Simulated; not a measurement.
## Sharvin conductance of Pa (I4/mmm)

Wanted: the ballistic conductance of Pa (I4/mmm) along low-index directions, as a figure of merit for narrow wires.

Main program and level: unnamed code; plane-wave DFT, LDA, PAW files; ballistic transport by layer matching (Landauer), zero bias.

**1. Set-up**

Symmetry: I4/mmm, No. 139, tetragonal system. The conventional cell has a = 3.930 Å, b = 3.930 Å, c = 3.168 Å, α = 90.00°, β = 90.00°, γ = 90.00°. Pa has 10 Pa at 3.17 to 3.20 Å nearest.

**2. Ground state**

A single point of the primitive cell comes first: the pressure and the density of states show where the cell and the Fermi level stand, and the states by energy give velocity sums over the whole Fermi surface.

Contents of input.yaml:

```yaml
crystal:
  lattice:
    - [-1.9647934395, 1.9647934395, 1.5840513215]
    - [1.9647934395, -1.9647934395, 1.5840513215]
    - [1.9647934395, 1.9647934395, -1.5840513215]
  atoms:
    - { symbol: Pa, position: [0.0, 0.0, 0.0] }
hamiltonian:
  xc: lda
scf:
  occupations: { method: fermi_dirac, width: 0.05 }
kpoints:
  mp_grid: { grid: [16, 16, 16] }
output:
  states_by_energy: { minimum_broadening: 0.025 }
  dos: { projected: false, e_range: [-8, 6], de: 0.05 }
  forces: true
  stress: true
```

Launch:

```bash
dft run input.yaml --threads 4 --pin off --max-ram 8192MiB --backend cpu --events-out ev --progress --plain --runs-dir out
```

Numbers of over 12 decimals in the logs are rounded to 6 here.

Log:

```text
band count auto-derived: 16 (N_el = 13.0; filled up to band 7; 11 by the electrons, moments and atoms)
Engine: dft, x86_64-unknown-linux-gnu
Pseudopotentials: kind: paw
Pseudopotential: Pa, paw, valence charge 13, recommended cutoff 420 eV (normal), Pa.paw
Functional definition: SPW92
  exchange = slater_x
  correlation = pw_c
Crystal: 1 atoms, lattice volume = 24.460 Å³
Basis set: ecut = 420 eV, 497 PW (Γ)
Bands: 16, of which v1, the nominal top of the filled ones, is band 7 counted from 1 (6 counted from 0)
Symmetry: 16 space group operations
Space group: I4/mmm (ITA 139), of the structure as read, at distance tolerance 2.9e-5 Å
k-points: 349 of 4096
Non-local potential: Pa, projectors of the file, l = 0: 3, l = 1: 2, l = 2: 2, l = 3: 3
PAW form: soft (Blöchl's): semilocal exchange-correlation on the pseudo side does not see the compensation charge
PAW frozen core: Pa, regenerated for the run's functional, and the local potential with it (the file was generated under x = pbe(κ = 0.804, μ = 0.219515), c = pbe(β = 0.066725))
PAW one-centre angular grid: Pa, 590 points (default); XC on 64 Gauss nodes
Initial density: superposition of atomic densities (neutral atoms: chi_scale 0, normalization atom), corrected by the library's trained network
Initial wavefunctions: pseudopotential atomic-orbital guess
Functional: x = slater, c = lda
SCF iter   1: F=—  HF=-13278.841161 eV  |F-HF|=—  |Δ(HF+E_count)|=         —  Δρ=1.14e-2  dr2=1.07e-2  ethr=1.77e-3  ⟨swp⟩=6.0  Hψ=31988  notcnv=0  defer=31
preconditioner: auto → none  [metal: Δε(μ)=0.012 eV  Ē_g=13.514 eV  σ=0.050 eV  W_gap=0.06  n_scr=4 (ndim 8)  ℏωp=24.9 eV  f_vac=0.000  D(μ)=2.47/eV (n_scr^D=34)  sad-step TF]
SCF iter   2: F=—  HF=-13278.840806 eV  |F-HF|=—  |Δ(HF+E_count)|=   3.56e-4  Δρ=6.33e-3  dr2=3.42e-3  ethr=8.24e-5  ⟨swp⟩=1.6  Hψ=8801  notcnv=0  defer=48
SCF iter   3: F=—  HF=-13278.840794 eV  |F-HF|=—  |Δ(HF+E_count)|=   1.20e-5  Δρ=5.46e-4  dr2=5.93e-5  ethr=2.63e-5  ⟨swp⟩=2.3  Hψ=7094  notcnv=0  defer=48
SCF iter   4: F=—  HF=-13278.840780 eV  |F-HF|=—  |Δ(HF+E_count)|=   1.38e-5  Δρ=1.61e-4  dr2=5.45e-6  ethr=4.56e-7  ⟨swp⟩=2.6  Hψ=7256  notcnv=0  defer=48
iter 5 did not close the SCF: its close was put off for the readings that it lacked (scf_convergence_deferred on its scf_iter line)
SCF iter   5: F=-13278.840778 eV  HF=-13278.840778 eV  |F-HF|=2.58e-8  |Δ(HF+E_count)|=   1.59e-6  Δρ=1.75e-5  dr2=5.44e-8  ethr=4.19e-8  ⟨swp⟩=2.2  Hψ=6843  notcnv=0  defer=48
SCF iter   6: F=-13278.840778 eV  HF=-13278.840778 eV  |F-HF|=6.91e-11  |Δ(HF+E_count)|=   4.69e-9  Δρ=1.44e-6  dr2=2.47e-10  ethr=4.18e-10  ⟨swp⟩=5.8  Hψ=21909  notcnv=0
SCF 1 converged in 6 iterations: F = -13278.840778 eV  dr2 = 2.47e-10
  greatest PAW one-centre occupation: 0.986 electrons in one spin orbital (limit 2), on the Pa atom at site 0 (counted from 0), in its partial waves of l = 0
NSCF: frozen V_eff on 8 k-points
SCF converged after 6 iterations
Free energy (F): -13278.840778 eV
Harris-Foulkes:  -13278.840778 eV  (|F-HF|=6.91e-11)
Internal energy: -13278.820790 eV  (E = F + TS)
E sigma→0 (E₀):  -13278.830784 eV
Entropy (-TS):   -0.019988 eV (-19.988 meV/atom)
Fermi energy:    20.224371 eV
--- Per-component energies (eV) ---
  E_band       = 64.046068
  E_kinetic    = 252.423474
  E_local      = -281.457119  (includes V_loc(G=0)·N_el)
  E_nonlocal   = 194.771659
  E_hartree    = 92.164503
  E_xc         = -235.668218
  E_vxc        = -181.199227  (∫ρ·V_xc dr)
  E_paw        = -12093.034819  (= ΣΔE_a)
  E_vpaw       = -104.821446  (= ΣTr[D̂ρ^β])
  E_aug_tail   = 0.000004  (compensation charges beyond the density's cutoff)
  E_ewald      = -1208.292470
  E_core_change = 0.272197  (= ΣΔE_core)
  E_smearing   = -0.019988  (= −TS)
  E_closure    = 0.000000  (closes the sum)
  Σ components = -13278.840778   (vs F -13278.840778, Δ=0.00e0)
--- Forces (eV/Å), atoms counted from 1 ---
  atom   1  Pa    -0.00000000     0.00000000     0.00000000
  max |Σ_I F_I| component: 6.90e-31 eV/Å
--- Stress (GPa, compression-positive) ---
       -6.510587       0.000000       0.000000
        0.000000      -6.510587      -0.000000
        0.000000       0.000000      -6.093639
  P = ⅓ Tr σ = -6.3716 GPa (-63.716 kbar)
--- Band table (eV; the first three rows and the last of 349) ---
  k-point 0: bands = [... 3 lower, 4.3009, 15.6411, 19.8485, 19.8485, 19.9115, 20.9048, 22.0846, 22.0846, ... 5 higher]
  k-point 1: bands = [... 3 lower, 4.2672, 15.8749, 19.6496, 19.8415, 20.1761, 20.9209, 22.0723, 22.0812, ... 5 higher]
  k-point 2: bands = [... 3 lower, 4.1724, 16.4443, 19.5460, 19.8219, 20.5053, 20.9691, 22.0782, 22.1016, ... 5 higher]
  k-point 348: bands = [... 3 lower, 2.6119, 16.1287, 16.9215, 20.7708, 21.3730, 21.3730, 21.7010, 22.5072, ... 5 higher]
```

It took 3.2 min on 4 threads of Intel Xeon 6975P-C (Granite Rapids), shared host; peak memory 1.7 GiB.

The column dr2 measures how far the density is from self-consistency, as an energy; F and HF (Harris–Foulkes) agree once it is small.

This step gave:

* free energy: -13278.8408 eV
* energy at zero smearing: -13278.8308 eV
* Fermi energy: 20.22 eV
* pressure: -6.372 GPa

The density of states has structure finer than the step of the table below, so its rows give means over 0.25 eV, whole bins alone (the curve runs from -8 to 1.85 eV). Peaks (eV: height): -0.900: 2.48, 0.850: 5.51, 1.000: 6.67, 1.500: 4.81.

Cut short of the highest computed levels, where the bands run out. Density of states against energy, zero at the Fermi level; means over each step:

```csv
energy (eV),density of states (states/eV a cell)
-4.75,0
-4.50,0.00316
-4.25,0.0164
-4.00,0.0456
-3.75,0.0933
-3.50,0.174
-3.25,0.369
-3.00,0.606
-2.75,1.00
-2.50,1.45
-2.25,1.57
-2.00,1.37
-1.75,1.43
-1.50,1.23
-1.25,1.66
-1.00,2.07
-0.75,2.18
-0.50,1.69
-0.25,1.89
0.00,2.65
0.25,2.86
0.50,3.09
0.75,4.34
1.00,5.34
1.25,2.57
1.50,4.11
```

The pressure of -6.4 GPa shows that this functional would shrink the cell, by an amount that the stiffness sets; the lattice is kept as given.

**3. Current along the normal of (001)**

The cell is set up so that its first two vectors span the (001) plane. A perfect crystal passes every channel, so the count of right-moving states at the Fermi level is the result. The mesh across the current, 18×18, is finer than the density's, because channels open and close sharply across the zone. Energies from -0.27 to 0.27 eV in steps of 0.036 eV cover the slope of the Fermi function at 300 K, so the program can form a conductance.

System of this step: Pa. Symmetry: I4/mmm, No. 139, tetragonal system. The conventional cell has a = 3.930 Å, b = 3.930 Å, c = 3.168 Å, α = 90.00°, β = 90.00°, γ = 90.00°. Pa has 10 Pa at 3.17 to 3.20 Å nearest. built on the (0 0 1) plane.

Contents of input.yaml:

```yaml
crystal:
  lattice:
    - [3.929586879, 0.0, 0.0]
    - [0.0, 3.929586879, 0.0]
    - [0.0, 0.0, 3.168102643]
  atoms:
    - { symbol: Pa, position: [0.0, 0.0, 0.0] }
    - { symbol: Pa, position: [0.5, 0.5, 0.5] }
hamiltonian:
  xc: lda
scf:
  occupations: { method: fermi_dirac, width: 0.05 }
kpoints:
  mp_grid: { grid: [10, 10, 12] }
output:
  transmission:
    leads: [[0, 0]]
    kmesh: [18, 18]
    e_range: [-0.27, 0.27]
    de: 0.036
```

Log:

```text
[...]
Crystal: 2 atoms, lattice volume = 48.921 Å³
Basis set: ecut = 420 eV, 979 PW (Γ)
Bands: 31, of which v1, the nominal top of the filled ones, is band 13 counted from 1 (12 counted from 0)
Symmetry: 32 space group operations
[...]
k-points: 147 of 1200
[...]
SCF iter   1: F=—  HF=-26557.674281 eV  |F-HF|=—  |Δ(HF+E_count)|=         —  Δρ=1.14e-2  dr2=2.18e-2  ethr=1.77e-3  ⟨swp⟩=5.2  Hψ=18865  notcnv=0  defer=363
[...]
SCF iter   6: F=-26557.673513 eV  HF=-26557.673513 eV  |F-HF|=1.72e-9  |Δ(HF+E_count)|=   2.67e-8  Δρ=2.37e-6  dr2=3.22e-9  ethr=3.85e-10  ⟨swp⟩=6.5  Hψ=13522  notcnv=0
SCF 1 converged in 6 iterations: F = -26557.673513 eV  dr2 = 3.22e-9
[...]
transmission: 36 of 330 steps passed
transmission: 66 of 330 steps passed
[...]
transmission: 330 of 330 steps passed
SCF converged after 6 iterations
Free energy (F): -26557.673513 eV
[...]
Internal energy: -26557.627760 eV  (E = F + TS)
E sigma→0 (E₀):  -26557.650637 eV
Entropy (-TS):   -0.045753 eV (-22.877 meV/atom)
Fermi energy:    20.229008 eV
[...]
--- Band table (eV; the first three rows and the last of 147) ---
  k-point 0: bands = [... 9 lower, 16.1297, 16.9198, 19.8485, 19.8485, 19.9116, 20.7711, 20.9049, 21.3730, ... 14 higher]
  k-point 1: bands = [... 9 lower, 16.2024, 17.3220, 19.7584, 19.7584, 19.9032, 20.7412, 20.8252, 21.3491, ... 14 higher]
  k-point 2: bands = [... 9 lower, 16.7796, 18.3865, 19.5465, 19.5465, 19.8876, 20.5886, 20.6564, 21.2617, ... 14 higher]
  k-point 146: bands = [... 9 lower, 20.2336, 20.2336, 20.2336, 20.7689, 20.7689, 20.8621, 20.8621, 21.6014, ... 14 higher]
--- Transmission ---
  basis      : 137 plane waves across, 6 finite elements along
  points     : 55, standing for a mesh of 18 x 18
  filling    : by the input's occupations and mesh, since the crystals that have channels conduct as metals do. If one of these is a semiconductor, that mesh has misplaced its level
  energies   : 16 from -0.270000 to 0.270000 eV about the Fermi level, 0.036000 eV apart; the leads are filled to 0.000000 eV, and channels, transmission and decay are at 0.018000 eV
  crystal 0  : Pa2, at the sites [0, 0], period 3.1681 Å: whole cells are its period
    offset         : up to 0.0000 Å between an atom of the period and one for which it stands
    filled         : 2.3 meV over the level at which it is neutral
    channels       : 4.203704e0 a spin
    conductance    : 2.0261e15 S/m² at 300 K; may be off by some 0.0 % by where its bands' edges are placed, 5.7 % from the k-mesh, 0.0 % from the distance to neutral
```

Elapsed: 78 s, on 4 threads; peak memory 0.51 GiB.

Numbers from this step:

* free energy: -26557.6735 eV
* energy at zero smearing: -26557.6506 eV
* Fermi energy: 20.23 eV
* cell area: 15.44 Å²
* ballistic conductance of the lead: 2.03e15 S/m²
* estimated errors of the lead's conductance: 0, 5.7, 0 % (band edges, k-mesh, distance from neutral)
* lead conductance per cell: 4.038 G₀

Per spin. The open channels, zone mean, lead by energy, zero at the Fermi level:

```csv
energy (eV),"open channels, zone mean, lead"
-0.270,3.45
-0.234,3.62
-0.198,3.66
-0.162,3.61
-0.126,3.75
-0.090,3.88
-0.054,3.99
-0.018,4.04
0.018,4.20
0.054,3.91
0.090,3.99
0.126,3.86
0.162,3.92
0.198,3.94
0.234,3.57
0.270,3.44
```

Open channels over k1 and k2. At -0.0180 eV from the Fermi level (the log's summary may quote the solved energy on the other side of it).

Values, 12 rows by 16 columns, each cell a mean:
```
4.04 4.33 3.89 2.41 2.41 3.44 5.48 5.70 5.67 5.74 5.22 3.37 2.26 2.56 4.04 4.33
3.96 3.52 3.00 3.00 3.00 4.78 5.41 5.04 5.00 5.07 5.44 4.48 3.00 3.00 3.00 3.59
3.74 1.96 3.00 2.70 2.70 3.89 4.33 3.15 4.78 3.30 4.33 3.74 2.63 2.78 3.00 1.81
3.89 3.30 4.56 4.70 3.59 3.89 4.33 3.15 2.41 3.30 4.33 3.74 3.74 4.78 4.48 3.15
4.22 5.93 5.44 4.70 3.59 3.89 4.33 4.04 6.37 4.07 4.33 3.74 3.74 4.78 5.52 5.96
4.22 5.78 5.00 4.70 4.33 2.56 4.78 5.96 6.00 5.93 4.33 2.85 4.33 4.78 5.00 5.89
4.22 5.85 5.22 4.41 3.30 3.44 3.67 4.85 6.19 4.70 3.67 3.37 3.37 4.56 5.26 5.93
4.00 4.30 5.44 5.37 3.89 4.33 5.00 3.22 3.00 3.44 5.00 4.11 4.11 5.44 5.41 4.15
3.81 2.48 3.00 2.85 2.85 3.44 3.67 3.07 4.78 3.15 3.67 3.37 2.81 2.89 3.00 2.41
3.81 2.48 3.00 2.85 2.85 4.78 5.15 4.41 4.93 4.48 5.22 4.48 2.81 2.89 3.00 2.41
4.07 4.44 3.44 2.70 2.70 3.89 5.63 5.41 5.33 5.48 5.44 3.74 2.63 2.78 3.52 4.56
4.00 4.07 4.11 3.37 3.37 3.67 4.44 4.67 4.67 4.67 4.33 3.67 3.30 3.44 4.19 4.04
```
Columns: k1 (b1) from -0.5 to 0.444; rows upwards: k2 (b2) from -0.5 to 0.444.

K parallel (0, 0); listed up to 1.5 Å⁻¹. Table of Im kz of the slowest decaying states by energy, zero at the Fermi level:

```csv
energy (eV),decay 1 (Å⁻¹),decay 2 (Å⁻¹),decay 3 (Å⁻¹),decay 4 (Å⁻¹)
-0.270,0.173,0.311,0.806,1.17
-0.234,0.197,0.379,0.797,1.16
-0.198,0.218,0.424,0.787,1.16
-0.162,0.237,0.456,0.777,1.15
-0.126,0.253,0.482,0.768,1.14
-0.090,0.269,0.503,0.758,1.13
-0.054,0.283,0.520,0.748,1.12
-0.018,0.296,0.534,0.738,1.12
0.018,0.308,0.546,0.728,1.11
0.054,0.320,0.557,0.718,1.10
0.090,0.331,0.565,0.708,1.09
0.126,0.341,0.573,0.698,1.08
0.162,0.352,0.580,0.688,1.07
0.198,0.361,0.585,0.678,1.06
0.234,0.371,0.590,0.668,1.05
0.270,0.380,0.594,0.658,1.04
```

The program's largest error estimate for it is 5.7 %, from the k-mesh.

By hand: G/A = G0 N/A = 7.748×10⁻⁵ S × 4.038 / 15.44×10⁻²⁰ m² = 2.03×10¹⁵ S/m², with N the thermal mean of the channels per spin.

**4. Current along the normal of (100)**

The cell is set up so that its first two vectors span the (100) plane. A perfect crystal passes every channel, so the count of right-moving states at the Fermi level is the result.

This run holds the same structure in another cell (b 3.930 → 3.168 Å, c 3.168 → 3.930 Å).

Contents of input.yaml:

```yaml
crystal:
  lattice:
    - [3.929586879, 0.0, 0.0]
    - [0.0, 3.168102643, 0.0]
    - [0.0, 0.0, 3.929586879]
  atoms:
    - { symbol: Pa, position: [0.0, 0.0, 0.0] }
    - { symbol: Pa, position: [0.5, 0.5, 0.5] }
hamiltonian:
  xc: lda
scf:
  occupations: { method: fermi_dirac, width: 0.05 }
kpoints:
  mp_grid: { grid: [10, 12, 10] }
output:
  transmission:
    leads: [[0, 0]]
    kmesh: [18, 24]
    e_range: [-0.27, 0.27]
    de: 0.036
```

Log:

```text
[...]
Crystal: 2 atoms, lattice volume = 48.921 Å³
Basis set: ecut = 420 eV, 979 PW (Γ)
Bands: 31, of which v1, the nominal top of the filled ones, is band 13 counted from 1 (12 counted from 0)
Symmetry: 32 space group operations
[...]
k-points: 147 of 1200
[...]
SCF iter   1: F=—  HF=-26557.674256 eV  |F-HF|=—  |Δ(HF+E_count)|=         —  Δρ=1.14e-2  dr2=2.18e-2  ethr=1.77e-3  ⟨swp⟩=5.2  Hψ=18881  notcnv=0  defer=363
[...]
SCF iter   6: F=-26557.673513 eV  HF=-26557.673513 eV  |F-HF|=1.59e-9  |Δ(HF+E_count)|=   2.70e-8  Δρ=2.30e-6  dr2=2.98e-9  ethr=3.85e-10  ⟨swp⟩=6.5  Hψ=13597  notcnv=0
SCF 1 converged in 6 iterations: F = -26557.673513 eV  dr2 = 2.98e-9
[...]
transmission: 91 of 910 steps passed
transmission: 182 of 910 steps passed
[...]
transmission: 910 of 910 steps passed
SCF converged after 6 iterations
Free energy (F): -26557.673513 eV
[...]
Internal energy: -26557.627760 eV  (E = F + TS)
E sigma→0 (E₀):  -26557.650637 eV
Entropy (-TS):   -0.045753 eV (-22.877 meV/atom)
Fermi energy:    20.229009 eV
[...]
--- Band table (eV; the first three rows and the last of 147) ---
  k-point 0: bands = [... 9 lower, 16.1297, 16.9198, 19.8485, 19.8485, 19.9116, 20.7711, 20.9049, 21.3730, ... 14 higher]
  k-point 1: bands = [... 9 lower, 16.3225, 16.9925, 19.6713, 19.7518, 20.2545, 20.7896, 20.9260, 21.3393, ... 14 higher]
  k-point 2: bands = [... 9 lower, 16.8113, 17.2659, 19.4862, 19.6538, 20.7104, 20.8465, 20.9938, 21.2338, ... 14 higher]
  k-point 146: bands = [... 9 lower, 20.2336, 20.2336, 20.2336, 20.7689, 20.7689, 20.8621, 20.8621, 21.6014, ... 14 higher]
--- Transmission ---
  basis      : 115 plane waves across, 7 finite elements along
  points     : 130, standing for a mesh of 18 x 24
[...]
crystal 0  : Pa2, at the sites [0, 0], period 3.9296 Å: whole cells are its period
[...]
filled         : 2.5 meV over the level at which it is neutral
    channels       : 3.398148e0 a spin
[...]
slowest decay  : 0.0183 /Å at (0.5000, 0.5000)
```

Run time: 2.3 min. Hardware: 4 threads; peak memory 0.52 GiB.

Numbers from this step:

| Quantity | Value |
| --- | --- |
| cell area | 12.45 Å² |
| ballistic conductance of the lead | 2.08e15 S/m² |
| estimated errors of the lead's conductance | 0, 4, 0.1 % (band edges, k-mesh, distance from neutral) |
| lead conductance per cell | 3.347 G₀ |

Per spin. The open channels, zone mean, lead by energy, zero at the Fermi level:

```csv
energy (eV),"open channels, zone mean, lead"
-0.270,2.67
-0.234,2.79
-0.198,2.97
-0.162,3.08
-0.126,3.18
-0.090,3.19
-0.054,3.27
-0.018,3.31
0.018,3.40
0.054,3.39
0.090,3.46
0.126,3.44
0.162,3.37
0.198,3.15
0.234,2.98
0.270,2.88
```

Open channels over k1 and k2. At -0.0180 eV from the Fermi level (the log's summary may quote the solved energy on the other side of it).

Ten even steps from '0' (0.00) to '9' (7.00):
```
245222858885822254
244222888888822244
244452877877825444
244442588888524444
244744288888244744
547884455955448874
245441125852114454
242444112521144424
244444442224444444
544444442224444444
044444442224444444
024444412221444442
044444442224444444
544444442224444444
244444442224444444
242444112521144424
245441125852114454
547884455955448874
244744288888244744
244442588888524444
244452877877825444
244222888888822244
245222858885822254
502222888888822220
```
Columns: k1 (b1) from -0.5 to 0.444; rows upwards: k2 (b2) from -0.5 to 0.458.

K parallel (0, 0); listed up to 1.5 Å⁻¹. Im kz of the slowest decaying states against energy, zero at the Fermi level:

```csv
energy (eV),decay 1 (Å⁻¹),decay 2 (Å⁻¹),decay 3 (Å⁻¹),decay 4 (Å⁻¹)
-0.270,0.0902,0.167,0.736,1.18
-0.234,0.0939,0.192,0.731,1.17
-0.198,0.0972,0.213,0.726,1.16
-0.162,0.100,0.232,0.720,1.15
-0.126,0.102,0.250,0.714,1.14
-0.090,0.104,0.266,0.709,1.13
-0.054,0.106,0.281,0.703,1.12
-0.018,0.107,0.294,0.697,1.10
0.018,0.108,0.308,0.691,1.09
0.054,0.109,0.320,0.684,1.08
0.090,0.109,0.332,0.678,0.956
0.126,0.109,0.343,0.671,0.881
0.162,0.108,0.354,0.664,0.821
0.198,0.107,0.364,0.657,0.765
0.234,0.105,0.374,0.649,0.712
0.270,0.103,0.383,0.641,0.660
```

The ballistic conductance of the lead is 2.1e15 S/m², 2.8 % over the 2.0e15 S/m² of the last finished run, within the error estimates, leads' steps apart, of 5.7 and 4 %.

[end of part 1 of 2]

[Logs are printed without paths, hosts, clocks, repeated set-up lines and the standing remarks that a program may print on its own settings, such as how far it seeks lower states.]

[Hosts, paths, dates, database ids (printed as entryN), source tags and the programs' standing remarks are cut or masked in the printed files.]
